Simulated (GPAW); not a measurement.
An input for GPAW 26.7.0 (SrTe (Fm-3m)):

```python
import json
import numpy as np
from gpaw.mpi import world
from gpaw import GPAW

calc = GPAW('gs.gpw').fixed_density(kpts={'size': (6, 6, 6), 'gamma': True},
    nbands=96,
    convergence={'bands': 83},
    txt='nscf.txt')
calc.write('full.gpw', mode='all')
res = {}
kpts = calc.get_ibz_k_points()
res['kpts'] = kpts
res['eigenvalues'] = [calc.get_eigenvalues(kpt=k) for k in range(len(kpts))]
res['n_electrons'] = calc.get_number_of_electrons()

if world.rank == 0:
    with open('result.json', 'w') as f:
        json.dump(res, f, default=lambda x: x.tolist())
```

```sh
mpirun -n 4 gpaw python run.py
```

The stored states that it reads are on a 6×6×6 mesh. Symmetry: Fm-3m, No. 225, cubic system. Conventional cell: a = 6.712 Å, b = 6.712 Å, c = 6.712 Å, α = 90.00°, β = 90.00°, γ = 90.00°. Sr has 6 Te at 3.36 Å nearest. Nearest to Te lie 6 Sr at 3.36 Å. Farther neighbours and most contacts between anions are not listed.

How long will it take on 4 MPI ranks of Arm Neoverse V1, shared host, and how much memory?

It took 20 s; on shared hardware allow 10 s to 41 s. Peak host memory was 0.71 GiB.

[Paths, hosts, dates, memory and timing lines, banners, echoed tables and standing remarks are left out of the program output.]

[Logs are printed without paths, hosts, clocks, repeated set-up lines and the standing remarks that a program may print on its own settings, such as how far it seeks lower states.]

[Runs of the session that timed out or met a known fault of the program may be left out.]

[Hosts, paths, dates, database ids (printed as entryN), source tags and the programs' standing remarks are cut or masked in the printed files.]
